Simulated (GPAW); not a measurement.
# N K-edge XANES of Sr2NCl (R-3m)

What does one-electron theory with a core hole give for the N K edge of Sr2NCl (R-3m)?

Method: X-ray absorption from dipole matrix elements to empty bands, plane-wave PAW LDA, in GPAW 26.7.0.

This is a report of a sequence of runs, with most program output left out.

## 1. The starting structure

The structure is trigonal, space group R-3m (No. 166). The conventional cell has a = 3.889 Å, b = 3.889 Å, c = 20.898 Å, α = 90.00°, β = 90.00°, γ = 120.00°. Nearest to Sr lie 3 N at 2.61 Å and 3 Cl at 3.10 Å. Nearest to Cl lie 6 Sr at 3.10 Å. N has 6 Sr at 2.61 Å nearest. Farther neighbours and most contacts between anions are not listed.

Structure file:

```cif
data_structure
_symmetry_space_group_name_H-M 'P 1'
_symmetry_Int_Tables_number 1
_cell_length_a 7.3188
_cell_length_b 7.3188
_cell_length_c 7.3188
_cell_angle_alpha 30.812
_cell_angle_beta 30.812
_cell_angle_gamma 30.812
_cell_volume 91.22
loop_
_atom_site_label
_atom_site_type_symbol
_atom_site_fract_x
_atom_site_fract_y
_atom_site_fract_z
_atom_site_occupancy
Sr1 Sr 0.76920 0.76920 0.76920 1
Sr2 Sr 0.23080 0.23080 0.23080 1
Cl3 Cl 0.00000 0.00000 0.00000 1
N4 N 0.50000 0.50000 0.50000 1
```

## 2. Ground state of the crystal

A plain self-consistent run shows whether there is a gap, which decides the set-up of the core-hole run.

Input file scf.py:

```python
import numpy as np
from ase import Atoms
from ase.parallel import parprint, paropen
from gpaw import GPAW, PW, FermiDirac, Mixer, MixerDif, setup_paths
from gpaw.test import gen
setup_paths.insert(0, '.')
gen('N', name='nch1s', xcname='LDA', corehole=(1, 0, 0), write_xml=True)
from gpaw.mpi import world
world.barrier()

atoms = Atoms('Sr2ClN',
    cell=[[1.9443, 1.12254213, 6.9659],
     [-1.9443, 1.12254213, 6.9659],
     [0, -2.24508426, 6.9659]],
    scaled_positions=[[0.7692, 0.7692, 0.7692],
     [0.2308, 0.2308, 0.2308],
     [0, 0, 0],
     [0.5, 0.5, 0.5]],
    pbc=True)
atoms.calc = calc = GPAW(legacy_gpaw=True, mode=PW(500, force_complex_dtype=True), xc='LDA', setups={3: 'nch1s'},
    kpts={'size': (7, 7, 7), 'gamma': True}, occupations=FermiDirac(0.05),
    charge=0, mixer=Mixer(0.1, 5, 50), maxiter=150,
    convergence={'density': 0.0001, 'eigenstates': 1e-6}, txt='scf.txt')
energy = atoms.get_potential_energy() + calc.get_reference_energy()
ef = calc.get_fermi_level()
out = dict(energy=energy, fermi=ef, forces=atoms.get_forces().tolist())
parprint(f'all-electron energy {energy:.4f} eV, Fermi level {ef:.4f} eV')
ev = np.array([[calc.get_eigenvalues(k, s) for k in range(len(calc.get_ibz_k_points()))] for s in range(calc.get_number_of_spins())])
out['homo'], out['lumo'], out['counts'] = ev[ev < ef].max(), ev[ev > ef].min(), sorted(set((ev < ef).sum((0, 2)).tolist()))
out['filled'] = (ev[:, 0] < ef).sum(1).tolist()
import json
with paropen('out.json', 'w') as f:
    json.dump(out, f)
```

Run with:

```bash
$ OMP_NUM_THREADS=1 mpirun -n 2 gpaw python scf.py
```

Run time: 1.8 min. Hardware: 2 MPI ranks of Arm Neoverse V2, shared host; peak memory 0.29 GiB.

The mesh shows a gap of 1.82 eV, so the hole is first treated in a charged cell, without the excited electron.

## 3. Spectrum without a core hole, N atom 4

Without a hole the spectrum is the empty density of states of the right symmetry on the absorber, weighted by matrix elements. It needs only the small cell and serves as the baseline. The data set with a hole of occupation 0 only carries the core orbital.

The absorber has 6 Sr at 2.61 Å (octahedral, site symmetry -3m).

Input file xas.py:

```python
import numpy as np
from ase import Atoms
from ase.parallel import parprint, paropen
from gpaw import GPAW, PW, FermiDirac, Mixer, MixerDif, setup_paths
from gpaw.test import gen
setup_paths.insert(0, '.')
gen('N', name='nch1s', xcname='LDA', corehole=(1, 0, 0), write_xml=True)
from gpaw.mpi import world
world.barrier()

atoms = Atoms('Sr2ClN',
    cell=[[1.9443, 1.12254213, 6.9659],
     [-1.9443, 1.12254213, 6.9659],
     [0, -2.24508426, 6.9659]],
    scaled_positions=[[0.7692, 0.7692, 0.7692],
     [0.2308, 0.2308, 0.2308],
     [0, 0, 0],
     [0.5, 0.5, 0.5]],
    pbc=True)
atoms.calc = calc = GPAW(legacy_gpaw=True, mode=PW(500, force_complex_dtype=True), xc='LDA', setups={3: 'nch1s'},
    kpts={'size': (7, 7, 7), 'gamma': True}, occupations=FermiDirac(0.02),
    charge=0, mixer=Mixer(0.1, 5, 50), maxiter=150,
    convergence={'density': 0.0001, 'eigenstates': 1e-6}, txt='scf.txt')
energy = atoms.get_potential_energy() + calc.get_reference_energy()
ef = calc.get_fermi_level()
out = dict(energy=energy, fermi=ef, forces=atoms.get_forces().tolist())
parprint(f'all-electron energy {energy:.4f} eV, Fermi level {ef:.4f} eV')
ev = np.array([[calc.get_eigenvalues(k, s) for k in range(len(calc.get_ibz_k_points()))] for s in range(calc.get_number_of_spins())])
out['homo'], out['lumo'], out['counts'] = ev[ev < ef].max(), ev[ev > ef].min(), sorted(set((ev < ef).sum((0, 2)).tolist()))
out['filled'] = (ev[:, 0] < ef).sum(1).tolist()

from ase.units import Ha
from gpaw.xas import dipole_matrix_elements
nb = int(calc.get_number_of_electrons() / 2) + 57
top, nb = nb, nb + 8 + nb // 12
nscf = calc.fixed_density(kpts={'size': (6, 6, 6), 'gamma': True}, nbands=nb,
    convergence={'bands': top, 'eigenstates': 1e-5}, maxiter=60, txt='nscf.txt')
cell = atoms.cell.array
ops = [cell.T @ U.T @ np.linalg.inv(cell.T) for U in nscf.wfs.kd.symmetry.op_scc]
filled = [16]  # bands filled in the ground state, by spin
E = np.arange(-25, 34, 0.1)
fwhm = np.interp(E, [4, 25], [0.9, 3.5])
Y, X, zero, highest = 0, 0, 1e9, 1e9
for spin in range(nscf.get_number_of_spins()):
    wfs = nscf.wfs
    A = dipole_matrix_elements(wfs.setups[3])
    eps = np.zeros((wfs.kd.nibzkpts, nb))
    d = np.zeros((3, A.shape[1], wfs.kd.nibzkpts, nb), complex)
    for kpt in wfs.kpt_u:
        if kpt.s == spin and 3 in kpt.P_ani:
            eps[kpt.k] = kpt.eps_n * Ha
            d[:, :, kpt.k] = (kpt.weight * wfs.nspins / 2) ** 0.5 * np.inner(A, kpt.P_ani[3])
    world.sum(eps)
    world.sum(d)
    T = np.einsum('amkn,bmkn->abkn', d, d.conj()).real
    T = sum(np.einsum('ai,ijkn,bj->abkn', R, T, R) for R in ops) / len(ops)
    empty = np.ones_like(eps, bool) & (np.arange(nb) >= filled[spin])
    zero, highest = min(zero, eps[empty].min()), min(highest, eps[:, top - 1].min())
    lines = [(eps, T, empty)] if spin == 0 else lines + [(eps, T, empty)]
for eps, T, empty in lines:
    f = np.einsum('aakn->akn', T).reshape(3, -1)
    x = eps.ravel() - zero
    w = np.interp(x, E, fwhm) / 2.35482
    g = np.exp(-0.5 * ((E[:, None] - x) / w) ** 2) / (w * (2 * np.pi) ** 0.5)
    Y = Y + (f * empty.ravel()) @ g.T
    X = X + (f * ~empty.ravel()) @ g.T
out.update(E=E.round(2).tolist(), xas=Y.tolist(), xes=X.tolist(), zero=zero, valid=highest - zero, nk=len(eps), nb=nb)
for i in range(0, len(E), 10):
    parprint(f'{E[i]:7.2f}', *(f'{v:10.3e}' for v in Y[:, i]))
import json
with paropen('out.json', 'w') as f:
    json.dump(out, f)
```

Run with:

```bash
$ OMP_NUM_THREADS=1 mpirun -n 2 gpaw python xas.py
```

Elapsed: 4.7 min, on 2 MPI ranks; peak memory 0.51 GiB.

The N K spectrum, N atom 4, no core hole (energy from the lowest empty level; intensity scaled to a mean of 1 over the first 20 eV; polarised curves are means over the symmetry-equivalent atoms):

```
E (eV)  isotropic  ε ⊥ c  ε ∥ c
 -2.00       0.00   0.00   0.00
 -1.25       0.00   0.00   0.00
 -0.50       0.00   0.00   0.00
  0.25       0.06   0.05   0.09
  1.00       0.32   0.28   0.38
  1.75       0.64   0.46   1.00
  2.50       1.53   1.36   1.87
  3.25       2.26   2.01   2.76
  4.00       1.27   1.33   1.16
  4.75       1.34   1.37   1.29
  5.50       1.59   1.56   1.63
  6.25       1.72   1.75   1.65
  7.00       1.82   1.83   1.80
  7.75       1.15   1.14   1.17
  8.50       0.75   0.78   0.70
  9.25       0.91   0.94   0.85
 10.00       1.05   1.15   0.85
 10.75       1.11   1.34   0.65
 11.50       1.12   1.31   0.74
 12.25       1.04   1.05   1.03
 13.00       0.91   0.79   1.16
 13.75       0.79   0.66   1.05
 14.50       0.69   0.61   0.85
 15.25       0.63   0.58   0.72
 16.00       0.62   0.60   0.67
 16.75       0.65   0.65   0.65
 17.50       0.68   0.69   0.65
 18.25       0.69   0.70   0.65
 19.00       0.68   0.70   0.65
 19.75       0.69   0.72   0.64
 20.50       0.75   0.79   0.67
 21.25       0.82   0.86   0.75
 22.00       0.87   0.88   0.85
 22.75       0.85   0.83   0.91
 23.50       0.79   0.73   0.91
 24.25       0.71   0.65   0.84
 25.00       0.65   0.61   0.74
 25.75       0.61   0.59   0.66
 26.50       0.59   0.59   0.61
 27.25       0.59   0.59   0.58
 28.00       0.59   0.60   0.56
 28.75       0.60   0.63   0.55
 29.50       0.62   0.67   0.53
 30.25       0.63   0.69   0.52
```

Main maxima below 24 eV (height): 3.1 eV (2.30), 6.8 eV (1.87), 11.2 eV (1.13) and 22.2 eV (0.87). A K edge sees empty p states on the absorber.

The same matrix elements for filled bands give the N K emission of N atom 4 (ground-state approximation; energy from the lowest empty level, largest value 1):

```
E (eV)  emission
-24.00      0.00
-23.25      0.00
-22.50      0.00
-21.75      0.00
-21.00      0.00
-20.25      0.00
-19.50      0.00
-18.75      0.00
-18.00      0.00
-17.25      0.00
-16.50      0.00
-15.75      0.00
-15.00      0.00
-14.25      0.00
-13.50      0.00
-12.75      0.00
-12.00      0.00
-11.25      0.00
-10.50      0.00
 -9.75      0.00
 -9.00      0.00
 -8.25      0.00
 -7.50      0.00
 -6.75      0.00
 -6.00      0.00
 -5.25      0.00
 -4.50      0.00
 -3.75      0.01
 -3.00      0.21
 -2.25      0.90
 -1.50      0.53
 -0.75      0.01
  0.00      0.00
  0.75      0.00
  1.50      0.00
  2.25      0.00
  3.00      0.00
```

Emission maxima: -2.0 eV (1.00).

## 4. Supercell without a hole, the energy reference

The photon energy needs a difference of total energies, so the cell and mesh of the coming hole run are first run without a hole.

Edit scf.py of step 2 so:

```diff
@@ -10,13 +10,21 @@
 
-atoms = Atoms('Sr2ClN',
-    cell=[[1.9443, 1.12254213, 6.9659],
-     [-1.9443, 1.12254213, 6.9659],
-     [0, -2.24508426, 6.9659]],
-    scaled_positions=[[0.7692, 0.7692, 0.7692],
-     [0.2308, 0.2308, 0.2308],
+atoms = Atoms('Sr6Cl3N3',
+    cell=[[-5.8329, -3.36762639, 0],
+     [5.8329, -3.36762639, 0],
+     [1.9443, 1.12254213, 6.9659]],
+    scaled_positions=[[0.7692, 0, 0.3076],
+     [0.43586667, 0.33333333, 0.3076],
+     [0.10253333, 0.66666667, 0.3076],
+     [0.2308, 0, 0.6924],
+     [0.89746667, 0.33333333, 0.6924],
+     [0.56413333, 0.66666667, 0.6924],
      [0, 0, 0],
-     [0.5, 0.5, 0.5]],
+     [0.66666667, 0.33333333, 0],
+     [0.33333333, 0.66666667, 0],
+     [0.5, 0, 0.5],
+     [0.16666667, 0.33333333, 0.5],
+     [0.83333333, 0.66666667, 0.5]],
     pbc=True)
-atoms.calc = calc = GPAW(legacy_gpaw=True, mode=PW(500, force_complex_dtype=True), xc='LDA', setups={3: 'nch1s'},
-    kpts={'size': (7, 7, 7), 'gamma': True}, occupations=FermiDirac(0.05),
+atoms.calc = calc = GPAW(legacy_gpaw=True, mode=PW(500, force_complex_dtype=True), xc='LDA', setups={9: 'nch1s'},
+    kpts={'size': (3, 3, 2), 'gamma': True}, occupations=FermiDirac(0.02),
     charge=0, mixer=Mixer(0.1, 5, 50), maxiter=150,
```

Run with:

```bash
$ OMP_NUM_THREADS=1 mpirun -n 2 gpaw python scf.py
```

The job ended after 46 s (2 MPI ranks; peak memory 0.32 GiB).

Reference energy: -560413.102 eV with the cores included.

## 5. Spectrum with FCH, N atom 4

The holes are 6.7 Å apart. In GPAW the data set carries the hole's charge, so charge=0 means a charged cell and charge=-1 a neutral one. The excited electron is left out and a uniform background balances the charge. After the field has converged, empty bands are computed with the density fixed and the dipole matrix elements are summed.

Edit xas.py of step 3 so:

```diff
@@ -6,3 +6,3 @@
 setup_paths.insert(0, '.')
-gen('N', name='nch1s', xcname='LDA', corehole=(1, 0, 0), write_xml=True)
+gen('N', name='fch1s', xcname='LDA', corehole=(1, 0, 1), write_xml=True)
 from gpaw.mpi import world
@@ -10,13 +10,21 @@
 
-atoms = Atoms('Sr2ClN',
-    cell=[[1.9443, 1.12254213, 6.9659],
-     [-1.9443, 1.12254213, 6.9659],
-     [0, -2.24508426, 6.9659]],
-    scaled_positions=[[0.7692, 0.7692, 0.7692],
-     [0.2308, 0.2308, 0.2308],
+atoms = Atoms('Sr6Cl3N3',
+    cell=[[-5.8329, -3.36762639, 0],
+     [5.8329, -3.36762639, 0],
+     [1.9443, 1.12254213, 6.9659]],
+    scaled_positions=[[0.7692, 0, 0.3076],
+     [0.43586667, 0.33333333, 0.3076],
+     [0.10253333, 0.66666667, 0.3076],
+     [0.2308, 0, 0.6924],
+     [0.89746667, 0.33333333, 0.6924],
+     [0.56413333, 0.66666667, 0.6924],
      [0, 0, 0],
-     [0.5, 0.5, 0.5]],
+     [0.66666667, 0.33333333, 0],
+     [0.33333333, 0.66666667, 0],
+     [0.5, 0, 0.5],
+     [0.16666667, 0.33333333, 0.5],
+     [0.83333333, 0.66666667, 0.5]],
     pbc=True)
-atoms.calc = calc = GPAW(legacy_gpaw=True, mode=PW(500, force_complex_dtype=True), xc='LDA', setups={3: 'nch1s'},
-    kpts={'size': (7, 7, 7), 'gamma': True}, occupations=FermiDirac(0.02),
+atoms.calc = calc = GPAW(legacy_gpaw=True, mode=PW(500, force_complex_dtype=True), xc='LDA', setups={9: 'fch1s'},
+    kpts={'size': (3, 3, 2), 'gamma': True}, occupations=FermiDirac(0.02),
     charge=0, mixer=Mixer(0.1, 5, 50), maxiter=150,
@@ -33,5 +41,5 @@
 from gpaw.xas import dipole_matrix_elements
-nb = int(calc.get_number_of_electrons() / 2) + 57
+nb = int(calc.get_number_of_electrons() / 2) + 165
 top, nb = nb, nb + 8 + nb // 12
-nscf = calc.fixed_density(kpts={'size': (6, 6, 6), 'gamma': True}, nbands=nb,
+nscf = calc.fixed_density(kpts={'size': (3, 3, 3), 'gamma': True}, nbands=nb,
     convergence={'bands': top, 'eigenstates': 1e-5}, maxiter=60, txt='nscf.txt')
@@ -39,4 +47,4 @@
 ops = [cell.T @ U.T @ np.linalg.inv(cell.T) for U in nscf.wfs.kd.symmetry.op_scc]
-filled = [16]  # bands filled in the ground state, by spin
-E = np.arange(-25, 34, 0.1)
+filled = [48]  # bands filled in the ground state, by spin
+E = np.arange(-6, 34, 0.1)
 fwhm = np.interp(E, [4, 25], [0.9, 3.5])
@@ -45,3 +53,3 @@
     wfs = nscf.wfs
-    A = dipole_matrix_elements(wfs.setups[3])
+    A = dipole_matrix_elements(wfs.setups[9])
     eps = np.zeros((wfs.kd.nibzkpts, nb))
@@ -49,5 +57,5 @@
     for kpt in wfs.kpt_u:
-        if kpt.s == spin and 3 in kpt.P_ani:
+        if kpt.s == spin and 9 in kpt.P_ani:
             eps[kpt.k] = kpt.eps_n * Ha
-            d[:, :, kpt.k] = (kpt.weight * wfs.nspins / 2) ** 0.5 * np.inner(A, kpt.P_ani[3])
+            d[:, :, kpt.k] = (kpt.weight * wfs.nspins / 2) ** 0.5 * np.inner(A, kpt.P_ani[9])
     world.sum(eps)
```

Run with:

```bash
$ OMP_NUM_THREADS=1 mpirun -n 2 gpaw python xas.py
```

Wall time 5.5 min (2 MPI ranks); peak memory 0.63 GiB.

The N K spectrum, N atom 4, full core hole (charged cell) (energy from the lowest empty level; intensity scaled to a mean of 1 over the first 20 eV; polarised curves are means over the symmetry-equivalent atoms):

```
E (eV)  isotropic  ε ⊥ c  ε ∥ c
  -2.0       0.00   0.00   0.00
  -1.0       0.00   0.00   0.00
   0.0       0.04   0.03   0.06
   1.0       0.52   0.42   0.70
   2.0       1.72   1.41   2.34
   3.0       2.42   2.47   2.32
   4.0       1.18   1.33   0.86
   5.0       1.59   1.54   1.71
   6.0       1.67   1.83   1.37
   7.0       1.19   1.19   1.21
   8.0       0.60   0.62   0.55
   9.0       0.87   0.94   0.71
  10.0       1.08   1.23   0.78
  11.0       1.04   1.17   0.79
  12.0       0.87   0.78   1.04
  13.0       0.75   0.61   1.02
  14.0       0.66   0.57   0.86
  15.0       0.60   0.56   0.67
  16.0       0.64   0.64   0.64
  17.0       0.72   0.74   0.70
  18.0       0.74   0.76   0.69
  19.0       0.73   0.77   0.66
  20.0       0.80   0.84   0.70
  21.0       0.89   0.92   0.84
  22.0       0.90   0.87   0.96
  23.0       0.80   0.74   0.93
  24.0       0.70   0.65   0.80
  25.0       0.63   0.61   0.66
  26.0       0.60   0.61   0.59
  27.0       0.62   0.63   0.59
  28.0       0.65   0.67   0.59
  29.0       0.65   0.70   0.56
```

Main maxima below 24 eV (height): 2.7 eV (2.79), 5.6 eV (1.69), 10.3 eV (1.10) and 21.5 eV (0.91). 

The hole costs E(hole) − E(ground) = 392.94 eV, and the lowest empty level of the hole cell on the spectrum's mesh lies at 7.05 eV, which puts the zero at 400.00 eV. One term is added: -7.76 eV, since the hole is spin-paired here and a spin-polarised one costs that much less in the free atom (computed apart). The photon energy is then 392.24 eV. The functional and the charged cell's background leave an error in such absolute values: in the free atom LDA prices this hole 3.5 eV below PBE (computed apart), and PBE is itself good to a few eV.

## 6. What the core hole does

Both curves are counted from their own zero, so only the shift of weight within the empty states shows.

```
E (eV)  no hole   FCH
  -2.0     0.00  0.00
  -1.0     0.00  0.00
   0.0     0.02  0.04
   1.0     0.32  0.52
   2.0     0.87  1.72
   3.0     2.25  2.42
   4.0     1.27  1.18
   5.0     1.48  1.59
   6.0     1.62  1.67
   7.0     1.82  1.19
   8.0     0.94  0.60
   9.0     0.83  0.87
  10.0     1.05  1.08
  11.0     1.12  1.04
  12.0     1.08  0.87
  13.0     0.91  0.75
  14.0     0.75  0.66
  15.0     0.64  0.60
  16.0     0.62  0.64
  17.0     0.66  0.72
  18.0     0.69  0.74
  19.0     0.68  0.73
  20.0     0.71  0.80
  21.0     0.80  0.89
  22.0     0.87  0.90
  23.0     0.84  0.80
  24.0     0.74  0.70
  25.0     0.65  0.63
  26.0     0.61  0.60
  27.0     0.59  0.62
  28.0     0.59  0.65
  29.0     0.61  0.65
```

With each curve scaled to its own mean, the area from −2 to 6 eV with the hole is 8.2 against 7.0, and the centre of weight from −1 to 20 eV moves by -0.4 eV: the hole pulls the absorber's empty states down.

## 7. Results

```yaml
absorber_and_edge: N K, atom 4 of the ground-state input (counted from 1)
surroundings: 6 Sr at 2.61 Å (octahedral, site symmetry -3m)
highest_intensity_below_16_ev: 2.7 eV above the zero, height 2.79
photon_energy_of_the_zero_with_the_added_terms: 392.2 eV (raw 400.0 eV; LDA puts this hole about 4 eV below PBE, itself good to a few eV)
```

The N K edge of atom 4, with 6 Sr at 2.61 Å (octahedral, site symmetry -3m), has its highest intensity of the first 16 eV at 2.7 eV above the zero, near 395 eV in photon energy (LDA puts this hole about 4 eV below PBE, itself good to a few eV), 2.8 times the mean level of the first 20 eV (Gaussian full width 0.9 eV up to 4 eV, rising linearly to 3.5 eV at 25 eV). With each curve scaled to its own mean, the area from −2 to 6 eV with the hole is 8.2 against 7.0, and the centre of weight from −1 to 20 eV moves by -0.4 eV: the hole pulls the absorber's empty states down. At the N K edge of atom 4 polarisation matters most near 1.9 eV, where the curves differ by 0.9 on this scale. The mesh is coarse (0.37 Å⁻¹ between points), so small maxima may be mesh ripples. The structure is a published determination, not relaxed.

[Logs are printed without paths, hosts, clocks, repeated set-up lines and the standing remarks that a program may print on its own settings, such as how far it seeks lower states.]

[Hosts, paths, dates, database ids (printed as entryN), source tags and the programs' standing remarks are cut or masked in the printed files.]

[Lists of maxima count a maximum above −3 eV only where it reaches 4 % of the highest in the window and stands out from its surroundings by 2 % of it (1.5 % where it reaches 55 %); shoulders and weaker maxima are passed over, and of the rest the first, up to two pre-edge ones and the few strongest are named.]
